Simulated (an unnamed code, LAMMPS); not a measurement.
**What do other settings change for free surface of aqueous Mg2+ and triflate, 2.6 mol of salt per kg of water at 280 K (80 atoms)?**

The cell holds 80 atoms: 27 O, 2 S, 2 C, 6 F, 42 H and 1 Mg. Cell: a = 9.574 Å, b = 9.574 Å, c = 21.246 Å, α = 90.0°, β = 90.0°, γ = 90.0°. 21 H2O, 1 Mg2+, 2 triflate placed at random, at 1.37 g/cm³, as a film with 12 Å of vacuum; overlaps pushed apart, then 10 ps at 320 K with divalent ions of Li, Roberts, Chakravorty and Merz (J. Chem. Theory Comput. 9, 2733 (2013)); MMFF94 bonds, angles, torsions, charges and radii (Halgren, J. Comput. Chem. 17, 490 (1996)) in harmonic and 12-6 forms; SPC/E water (Berendsen, Grigera and Straatsma, J. Phys. Chem. 91, 6269 (1987)). Snapshot after 20 ps at 280 K and fixed volume. Vacuum lies along c.

Geometry: as built.

Reference run: Kohn-Sham DFT, PBE+D3(BJ), PAW (set soft_2), plane waves (unnamed code), cutoff 420 eV, Γ point, fixed occupations.

```
r.m.s. force component                           : 0.6653 eV/Å
gap (highest filled to lowest empty level) : 4.83 eV
SCF cycles                                       : 9
time                                             : 7 s on 8 threads of Intel Xeon Platinum 8488C (Sapphire Rapids), shared host
```

Q: Estimate how much each variant changes the results, and its time and memory.
- own harder PAW set (1050 eV)
- support functions high
- k-mesh 2×2×1
- cutoff 250 eV
- support functions low
- functional PBEsol+D3(BJ)
- dispersion D3(BJ)+ATM
- functional HSE06+D3(BJ)
- basis.ecutwfc = "450 eV", scf.occupations.method = "gaussian" and scf.occupations.width = 0.025

Each row is set against the plane-wave reference (Kohn-Sham DFT, PBE+D3(BJ), PAW (set soft_2), plane waves; r.m.s. force component 0.665 eV/Å). Energies are set beside the reference only for runs with its functional, potentials and electron count. Times are for 8 threads of Intel Xeon Platinum 8488C (Sapphire Rapids), shared host. The reference's time includes ELF and grids, which some other runs skip.

| run | Δ force, r.m.s. (meV/Å) | share of r.m.s. force (%) | Δ energy (meV/atom) | Δ gap (eV) | cycles | time | host memory (GiB) |
| --- | --- | --- | --- | --- | --- | --- | --- |
| reference | - | - | - | - | 9 | 7 s | 1.8 |
| own harder PAW set (1050 eV) | 12.1 | 1.82 | - | 0.0036 | 11 | 33 s | 7.4 |
| support functions high | 11.3 | 1.69 | -6.28 | 7.0e-4 | 22 | 4.9 min | 14 |
| k-mesh 2×2×1 | 2.74 | 0.411 | -0.334 | -0.0049 | 9 | 24 s | 7.2 |
| cutoff 250 eV | 197 | 29.6 | 914 | -0.135 | 10 | 3.1 s | 1.0 |
| support functions low | 11.0 | 1.65 | -6.18 | 0 | 14 | 45 s | 3.7 |
| functional PBEsol+D3(BJ) | 121 | 18.2 | - | 0.045 | 9 | 5.1 s | 1.8 |
| dispersion D3(BJ)+ATM | 0.667 | 0.100 | - | 0 | 9 | 5.4 s | 1.8 |
| functional HSE06+D3(BJ) | 412 | 62.0 | - | 1.81 | 18 | 60 s | 3.6 |
| basis.ecutwfc = "450 eV", scf.occupations.method = "gaussian" and scf.occupations.width = 0.025 | 2.81 | 0.423 | -2.84 | 5.0e-4 | 9 | 5.8 s | 2.0 |

Among the changes of functional, dispersion, potentials or spin set against this reference, functional HSE06+D3(BJ) moves the forces most, by 412 meV/Å r.m.s. (62 %). Among numerical settings the force difference runs from 2.7 meV/Å (k-mesh 2×2×1) to 197 meV/Å (cutoff 250 eV). At 80 atoms the fastest of the runs at a preset level, support functions low, takes roughly 6.5 times the time of plane waves (whose run also made extra analyses, so the like-for-like ratio is larger), in 14 SCF cycles against 9. Differences between support functions and plane waves include what basis error the plane-wave run still has. The gap changes by +1.81 eV with HSE06 (besides, the parameters of the dispersion term change with the functional). 

[Logs are printed without paths, hosts, clocks, repeated set-up lines and the standing remarks that a program may print on its own settings, such as how far it seeks lower states.]

[Hosts, paths, dates, database ids (printed as entryN), source tags and the programs' standing remarks are cut or masked in the printed files.]

[The MMFF94 radii named for the starting cell were scaled by 0.96; in molecules described by MMFF94, hydrogen bound to N, O or S took a small fixed 12-6 site in their place.]
